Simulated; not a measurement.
## Optical spectrum of WSeS (model structure), level by level

Aim: to see which settings the spectrum of WSeS (model structure) depends on, and what each costs. The structure is a model built here, which may or may not match a known phase.

Main program and level: unnamed code; DFT, PBE, plane-wave PAW, default files, scalar-relativistic, independent-particle optical response without local fields.

In doubt: masses and optical values from hybrid runs of this build are listed as unsure, which bears on optical spectra.

## 1. Starting point

The cell holds 3 atoms: 1 W, 1 Se and 1 S. Its edges and angles: a = 3.314 Å, b = 3.314 Å, c = 30.335 Å, α = 90.0°, β = 90.0°, γ = 120.0°. All Mo replaced by W in a single layer of MoSeS. Vacuum lies along c. The height across the vacuum is the one that the program set for its solve, not the one typed.

As a file:

```cif
data_structure
_symmetry_space_group_name_H-M 'P 1'
_symmetry_Int_Tables_number 1
_cell_length_a 3.3143
_cell_length_b 3.3143
_cell_length_c 30.3349
_cell_angle_alpha 90.000
_cell_angle_beta 90.000
_cell_angle_gamma 120.000
_cell_volume 288.57
loop_
_atom_site_label
_atom_site_type_symbol
_atom_site_fract_x
_atom_site_fract_y
_atom_site_fract_z
_atom_site_occupancy
W1 W 0.00000 0.00000 0.31946 1
Se2 Se 0.66667 0.33333 0.26272 1
S3 S 0.66667 0.33333 0.37043 1
```

## 2. Relaxation

The structure was built or cut out here, so it is relaxed before any spectrum is computed.

This step: DFT, PBE, plane-wave PAW, default files, scalar-relativistic, relaxation.

input.yaml reads:

```yaml
crystal:
  lattice:
    - [3.31430033, 0.0, 0.0]
    - [-1.65715017, 2.87026829, 0.0]
    - [0.0, 0.0, 19.20653151]
  atoms:
    - { symbol: W, position: [0.0, 0.0, 0.50454978] }
    - { symbol: Se, position: [0.66666667, 0.33333333, 0.41493916] }
    - { symbol: S, position: [0.66666667, 0.33333333, 0.58506084] }
  periodic: [true, true, false]
kpoints:
  mp_grid: { grid: [9, 9, 1] }
scf:
  occupations: { method: fermi_dirac, width: 0.05 }
hamiltonian:
  xc: pbe
  pseudopotentials: { kind: paw }
output:
  forces: true
  stress: true
relax:
  f_tol: 0.02
  max_steps: 50
  cell: {}
```

Run with:

```bash
$ dft run input.yaml --threads 4 --pin off --max-ram 8192MiB --backend cpu --events-out ev --progress --plain --runs-dir out
```

Numbers of over 12 decimals in the logs are rounded to 6 here.

The log of the run:

```text
[...]
F+E_penalty+E_count = -16758.01820770 eV   max|allowed force component| = 9.311e-3 eV/Å   (the final SCF, on the basis selected at the relaxed cell)
  cell:  # Å, volume = 277.9893 Å³
    - [3.252950, 2.833315647015171e-9, 0]
    - [-1.626475, 2.817138, 0]
    - [0, 0, 30.334895]
  atoms:
    - { symbol: W, position: [0, 3.700743401629999e-17, 0.319462] }
    - { symbol: Se, position: [0.666667, 0.333333, 0.263016] }
    - { symbol: S, position: [0.666667, 0.333333, 0.370128] }
[key lines of the parts left out:]
SCF converged after 7 iterations
Free energy (F): -16758.018208 eV
Fermi energy:    -4.574192 eV
P = ½ c Tr σ = -0.0147 N/m
```

Run time: 12 s. Hardware: 4 threads of Intel Xeon Platinum 8375C at 2.90GHz (Ice Lake), shared host; peak memory 0.64 GiB; 42 s of CPU time.

With the open boundary the program solves in a cell lengthened to 30.3 Å along the normal; volumes below are of that cell.

Relaxation path:

```tsv
step	energy less that of the first step (eV)	largest force component (eV/Å)	volume (Å³)
1	0.0000	0.5399	288.57
2	-0.0331	0.6632	275.59
3	-0.0472	0.1228	276.87
4	-0.0479	0.0320	278.63
5	-0.0481	0.0093	277.99
6*	-0.0478	0.0093	277.99
```

Relaxation steps marked * repeat the geometry before them on a plane-wave basis chosen anew for their cell, so energy and pressure can jump there.

Forces are held to the 6 operations that the run works with; a distortion that breaks them can't arise in this run.

```tsv
cell as run	before	after	change
a (Å)	3.314	3.253	-1.9 %
b (Å)	3.314	3.253	-1.9 %
```

The relaxed structure:

```
W Se S
1.0
     3.25295    0.00000    0.00000
    -1.62648    2.81714    0.00000
     0.00000    0.00000   30.33489
W Se S
1 1 1
Direct
  0.00000 0.00000 0.31946
  0.66667 0.33333 0.26302
  0.66667 0.33333 0.37013
```

The relaxation ends with a largest force component of 0.0093 eV/Å.

## 3. Spectrum

With the density converged, the vertical transitions are summed over the zone.

This step: DFT, PBE, plane-wave PAW, default files, scalar-relativistic, independent-particle optical response without local fields.

input.yaml reads:

```yaml
crystal:
  lattice:
    - [3.252950446, 2.8e-09, 0.0]
    - [-1.6264752255, 2.8171377221, 0.0]
    - [0.0, 0.0, 30.3348948149]
  atoms:
    - { symbol: W, position: [0.0, 0.0, 0.3194617807] }
    - { symbol: Se, position: [0.6666666667, 0.3333333333, 0.2630160237] }
    - { symbol: S, position: [0.6666666667, 0.3333333333, 0.3701275345] }
  periodic: [true, true, false]
kpoints:
  mp_grid: { grid: [9, 9, 1] }
scf:
  occupations: { method: fixed }
hamiltonian:
  xc: pbe
  pseudopotentials: { kind: paw }
output:
  optics:
    e_range: [0, 12]
    de: 0.05
    sigma: 0.05
    nscf_kmesh: { grid: [18, 18, 1] }
    bands: { spectra_wanted_up_to: 12 }
```

The log of the run:

```text
[...]
Crystal: 3 atoms, lattice volume = 277.989 Å³
Basis set: ecut = 420 eV, 5537 PW (Γ)
Bands: 22, of which v1, the nominal top of the filled ones, is band 18 counted from 1 (17 counted from 0)
[...]
k-points: 12 of 81 (time reversal used)
[...]
SCF 1 converged in 12 iterations: F = -16758.018182 eV  dr2 = 2.94e-12
[...]
SCF converged after 12 iterations
Free energy (F): -16758.018182 eV
[...]
Fermi energy:    -5.425240 eV
[...]
(head of the table of spectra)
# eps_inf(xx yy zz) = 3.960228 3.960228 2.560295
# eps_inf_bands = all
# eps_inf_summed_bands(xx yy zz) = 3.942271 3.942271 2.544177
# eps_inf_completed(xx yy zz) = 3.960228 3.960228 2.560295
# k_sum = mesh_cells
# eps2_relative_error = 0.0006
# eps_inf_relative_error = 0.0039
# f_sum_n_eff(xx yy zz) = 21.574621 21.574621 21.881610 of n_electrons = 36.000000
# f_sum_n_eff_momentum_only(xx yy zz) = 20.774875 20.774875 21.047409
# n_bands = 53
# n_bands_set_by = photon_energy
# valid_up_to_ev = 16.177836
# evaluated_top_ev = 95.600000
# all_electron_strengths = true
# band_completion = completed
# lanczos_steps = 8
# wanted_up_to_ev = 12.000000
# change_inside_cells = 0.0003 (estimated)
```

The job ended after 40 s (4 threads; peak memory 1.4 GiB; 2.5 min of CPU time).

This step gave:

```
static polarisability along x                         : 7.146 Å
onset (0.5 % absorbance, or the direct gap if higher) : 1.694 eV
strongest absorbance peak                             : 3.047 eV
peak absorbance                                       : 24.38 %
least direct gap on the mesh                          : 1.694 eV
bands summed                                          : 53
spectra valid up to                                   : 16.18 eV
program's estimate of the k-sum error in Im epsilon   : 0.06 %
electrons in the f-sum                                : 21.57
```

The absorbance of the free sheet, E ∥ x or y has structure finer than the step of the table below, so its rows give means over 0.5 eV, whole bins alone (the curve runs from 0 to 12 eV). Peaks (eV: height): 2.55: 19.3, 3.05: 24.4, 3.50: 18.2, 4.05: 21.4, 5.40: 19.0, 6.40: 19.8, 7.05: 20.3.

Absorbance of the free sheet, E ∥ x or y against photon energy; means over each step:

```tsv
photon energy (eV)	absorbance of the free sheet, E ∥ x or y (%)
1.0	0
1.5	0.518
2.0	4.30
2.5	11.7
3.0	17.2
3.5	14.6
4.0	18.6
4.5	16.5
5.0	13.7
5.5	16.6
6.0	14.8
6.5	16.4
7.0	14.9
7.5	8.47
8.0	10.5
8.5	9.08
9.0	10.0
9.5	11.5
10.0	12.2
10.5	13.1
11.0	13.8
11.5	11.7
```

## 4. PBE on a coarse mesh, 8×8×1

To tell the functional's effect from that of the sum over k, the base functional is repeated as a sum at the points of a coarse mesh.

input.yaml, the sections that differ from step 3:

```yaml
kpoints:
  mp_grid: { grid: [5, 5, 1] }
scf:
  occupations: { method: fixed }
  n_extra_bands: 16
output:
  optics:
    e_range: [0, 12]
    de: 0.05
    sigma: 0.15
    nscf_kmesh: { grid: [8, 8, 1] }
    kdotp_interpolation: "off"
    bands: scf
# crystal, hamiltonian: as in step 3
```

The log of the run:

```text
[...]
Crystal: 3 atoms, lattice volume = 277.989 Å³
Basis set: ecut = 420 eV, 5537 PW (Γ)
Bands: 34, of which v1, the nominal top of the filled ones, is band 18 counted from 1 (17 counted from 0)
[...]
k-points: 5 of 25 (time reversal used)
[...]
SCF 1 converged in 13 iterations: F = -16758.017414 eV  dr2 = 3.01e-12
[...]
SCF converged after 13 iterations
Free energy (F): -16758.017414 eV
[...]
Fermi energy:    -5.477491 eV
[...]
(head of the table of spectra)
# eps_inf(xx yy zz) = 3.900851 3.900851 2.494606
# eps_inf_bands = summed_by_request
# eps_inf_summed_bands(xx yy zz) = 3.900851 3.900851 2.494606
# k_sum = mesh_points (output.optics.kdotp_interpolation: off)
# eps_inf_relative_error = 0.0299
# f_sum_n_eff(xx yy zz) = 18.823642 18.823642 19.036543 of n_electrons = 36.000000
# f_sum_n_eff_momentum_only(xx yy zz) = 17.940105 17.940105 18.100792
# n_bands = 34
# valid_up_to_ev = 10.185672
# loss_band_truncation_warned_of = loss_summed_bands_zz
# evaluated_top_ev = 86.600000
# all_electron_strengths = true
```

The job ended after 4.7 s (4 threads; peak memory 0.6 GiB).

This step gave:

- static polarisability along x: 7.003 Å
- least direct gap on the mesh: 2.078 eV
- bands summed: 34
- spectra valid up to: 10.19 eV
- electrons in the f-sum: 18.82

The sum runs over mesh points 0.28 Å⁻¹ apart with no interpolation, so peaks are partly noise of the mesh and static values carry its error.

The runs together. The absorbance of the free sheet by photon energy; read off at these points:

```tsv
photon energy (eV)	base run (%)	PBE on a coarse mesh, 8×8×1 (%)
1.500	0	0
1.750	4.23	0.104
2.000	4.26	9.81
2.250	4.37	4.46
2.500	15.6	7.93
2.550	19.3	11.0
2.750	17.4	17.4
3.000	20.0	20.5
3.050	24.4	19.2
3.250	16.4	13.9
3.500	18.2	17.0
3.750	14.0	17.6
4.000	21.1	20.8
4.050	21.4	20.3
4.250	17.4	12.2
4.500	17.6	9.07
4.750	13.5	25.1
5.000	12.3	10.3
5.250	17.3	17.5
5.500	15.0	12.8
5.750	16.3	20.3
6.000	15.3	14.8
6.250	14.2	11.7
6.400	19.8	17.3
6.500	17.7	17.2
6.750	13.7	13.6
7.000	19.3	18.2
7.050	20.3	20.5
7.250	9.15	10.6
7.500	8.23	6.31
7.750	9.95	13.7
8.000	10.4	9.09
8.250	11.0	9.63
8.500	8.64	8.51
8.750	8.14	7.21
9.000	8.99	11.5
9.250	11.5	9.81
9.500	11.5	10.4
9.750	11.8	16.2
10.000	12.2	10.0
10.250	12.3	-
10.500	13.2	-
10.750	14.4	-
11.000	14.6	-
11.250	12.7	-
11.500	11.0	-
11.750	11.8	-
12.000	9.91	-
```

The static polarisability goes from 7.15 to 7.00 Å and the least direct gap goes from 1.69 to 2.08 eV, in 12 % of the base run's time. The lines are 0.15 eV wide here and 0.05 eV there, which moves peaks by itself.

## 5. Hybrid HSE06

With a share of exact exchange the empty bands move up; the electron-hole attraction is still left out at this level.

This step: DFT, HSE06, plane-wave PAW, default files, scalar-relativistic, independent-particle optical response without local fields.

input.yaml, as its differences from that of step 4:

```diff
@@ -16,3 +16,3 @@
 hamiltonian:
-  xc: pbe
+  xc: hse06
   pseudopotentials: { kind: paw }
@@ -23,4 +23,3 @@
     sigma: 0.15
-    nscf_kmesh: { grid: [8, 8, 1] }
-    kdotp_interpolation: "off"
+    nscf_kmesh: { grid: [9, 9, 1] }
     bands: scf
```

The log of the run:

```text
[...]
Crystal: 3 atoms, lattice volume = 277.989 Å³
Basis set: ecut = 420 eV, 5537 PW (Γ)
Bands: 34, of which v1, the nominal top of the filled ones, is band 18 counted from 1 (17 counted from 0)
[...]
k-points: 5 of 25 (time reversal used)
[...]
SCF 4 converged in 4 iterations: F = -16760.990698 eV  dr2 = 6.40e-12
[...]
Free energy (F): -16760.990698 eV
[...]
Fermi energy:    -5.906389 eV
[...]
(head of the table of spectra)
# eps_inf(xx yy zz) = 3.276714 3.276714 2.230292
# eps_inf_bands = summed_by_request
# eps_inf_summed_bands(xx yy zz) = 3.276714 3.276714 2.230292
# k_sum = mesh_points (a hybrid's exchange is known at the k-points alone)
# f_sum_n_eff(xx yy zz) = 20.827945 20.827945 20.938207 of n_electrons = 36.000000
# f_sum_n_eff_momentum_only(xx yy zz) = 15.717927 15.717927 15.815668
# n_bands = 34
# valid_up_to_ev = 7.786358
# loss_band_truncation_warned_of = loss_summed_bands_xx loss_summed_bands_yy loss_summed_bands_zz
# evaluated_top_ev = 91.250000
# all_electron_strengths = true
```

Elapsed: 9.1 min, on 4 threads; peak memory 2.8 GiB; 32 min of CPU time.

Read-outs, printed or worked out from the files:

```
static polarisability along x : 5.496 Å
least direct gap on the mesh  : 2.153 eV
spectra valid up to           : 7.786 eV
electrons in the f-sum        : 20.83
```

The sum runs over mesh points 0.25 Å⁻¹ apart with no interpolation, so peaks are partly noise of the mesh and static values carry its error.

The runs together. Absorbance of the free sheet against photon energy; read off at these points:

```tsv
photon energy (eV)	yardstick (%)	hybrid HSE06 (%)
1.50	0	0
2.00	9.81	2.25
2.50	7.93	0.0387
3.00	20.5	14.7
3.50	17.0	13.5
3.60	20.5	16.6
4.00	20.8	9.26
4.50	9.07	17.7
4.75	25.1	17.8
5.00	10.3	14.6
5.50	12.8	24.1
6.00	14.8	15.0
6.50	17.2	20.1
6.60	15.5	23.0
7.00	18.2	10.9
7.50	6.31	19.8
8.00	9.09	-
8.50	8.51	-
9.00	11.5	-
9.50	10.4	-
10.00	10.0	-
```

Against “PBE on a coarse mesh, 8×8×1”: The static polarisability goes from 7.00 to 5.50 Å and the least direct gap goes from 2.08 to 2.15 eV, at 115 times that run's time.

## 6. Sum at the mesh points, 16×16×1

Without k·p interpolation the sum runs over the mesh points alone, as most programs do it; it is cheaper and noisier.

This step: DFT, PBE, plane-wave PAW, default files, scalar-relativistic, independent-particle optical response without local fields.

input.yaml, as its differences from that of step 5:

```diff
@@ -11,8 +11,7 @@
 kpoints:
-  mp_grid: { grid: [5, 5, 1] }
+  mp_grid: { grid: [9, 9, 1] }
 scf:
   occupations: { method: fixed }
-  n_extra_bands: 16
 hamiltonian:
-  xc: hse06
+  xc: pbe
   pseudopotentials: { kind: paw }
@@ -22,4 +21,5 @@
     de: 0.05
-    sigma: 0.15
-    nscf_kmesh: { grid: [9, 9, 1] }
-    bands: scf
+    sigma: 0.05
+    nscf_kmesh: { grid: [16, 16, 1] }
+    kdotp_interpolation: "off"
+    bands: { spectra_wanted_up_to: 12 }
```

The log of the run:

```text
[...]
Crystal: 3 atoms, lattice volume = 277.989 Å³
Basis set: ecut = 420 eV, 5537 PW (Γ)
Bands: 22, of which v1, the nominal top of the filled ones, is band 18 counted from 1 (17 counted from 0)
[...]
k-points: 12 of 81 (time reversal used)
[...]
SCF 1 converged in 12 iterations: F = -16758.018182 eV  dr2 = 2.94e-12
[...]
SCF converged after 12 iterations
Free energy (F): -16758.018182 eV
[...]
Fermi energy:    -5.425240 eV
[...]
(head of the table of spectra)
# eps_inf(xx yy zz) = 3.959536 3.959536 2.560280
# eps_inf_bands = all
# eps_inf_summed_bands(xx yy zz) = 3.941533 3.941533 2.544137
# eps_inf_completed(xx yy zz) = 3.959536 3.959536 2.560280
# k_sum = mesh_points (output.optics.kdotp_interpolation: off)
# eps_inf_relative_error = 0.0025
# f_sum_n_eff(xx yy zz) = 21.567585 21.567585 21.876766 of n_electrons = 36.000000
# f_sum_n_eff_momentum_only(xx yy zz) = 20.772424 20.772424 21.047214
# n_bands = 53
# n_bands_set_by = photon_energy
# valid_up_to_ev = 16.237581
# evaluated_top_ev = 95.500000
# all_electron_strengths = true
# band_completion = completed
# lanczos_steps = 8
# wanted_up_to_ev = 12.000000
```

The job ended after 20 s (4 threads; peak memory 0.91 GiB; 75 s of CPU time).

Read-outs, printed or worked out from the files:

```
static polarisability along x : 7.144 Å
least direct gap on the mesh  : 1.820 eV
bands summed                  : 53
spectra valid up to           : 16.24 eV
electrons in the f-sum        : 21.57
```

The sum runs over mesh points 0.14 Å⁻¹ apart with no interpolation, so peaks are partly noise of the mesh and static values carry its error.

The absorbance of the free sheet has structure finer than the step of the table below, so its rows give means over 0.5 eV, whole bins alone (the curve runs from 0 to 12 eV). Peaks (eV: height): base run 2.55: 19.3, 3.05: 24.4, 3.50: 18.2, 4.05: 21.4, 5.40: 19.0, 6.40: 19.8, 7.05: 20.3; sum at the mesh points, 16×16×1 3.05: 22.2, 3.20: 22.9, 3.95: 23.7, 4.25: 25.0, 4.50: 23.3, 5.35: 24.7, 6.40: 23.6.

The runs together. The absorbance of the free sheet by photon energy; means over each step:

```tsv
photon energy (eV)	base run (%)	sum at the mesh points, 16×16×1 (%)
1.0	0	0
1.5	0.518	0.0978
2.0	4.30	4.07
2.5	11.7	12.1
3.0	17.2	17.4
3.5	14.6	14.2
4.0	18.6	17.8
4.5	16.5	15.8
5.0	13.7	13.4
5.5	16.6	17.1
6.0	14.8	15.2
6.5	16.4	16.0
7.0	14.9	14.9
7.5	8.47	7.75
8.0	10.5	10.8
8.5	9.08	8.98
9.0	10.0	9.65
9.5	11.5	11.9
10.0	12.2	12.0
10.5	13.1	12.8
11.0	13.8	13.9
11.5	11.7	12.1
```

The static polarisability hardly moves (7.146 to 7.144 Å) and the least direct gap goes from 1.69 to 1.82 eV, in 51 % of the base run's time.

[end of part 1 of 2]

[Logs are printed without paths, hosts, clocks, repeated set-up lines and the standing remarks that a program may print on its own settings, such as how far it seeks lower states.]

[Hosts, paths, dates, database ids (printed as entryN), source tags and the programs' standing remarks are cut or masked in the printed files.]
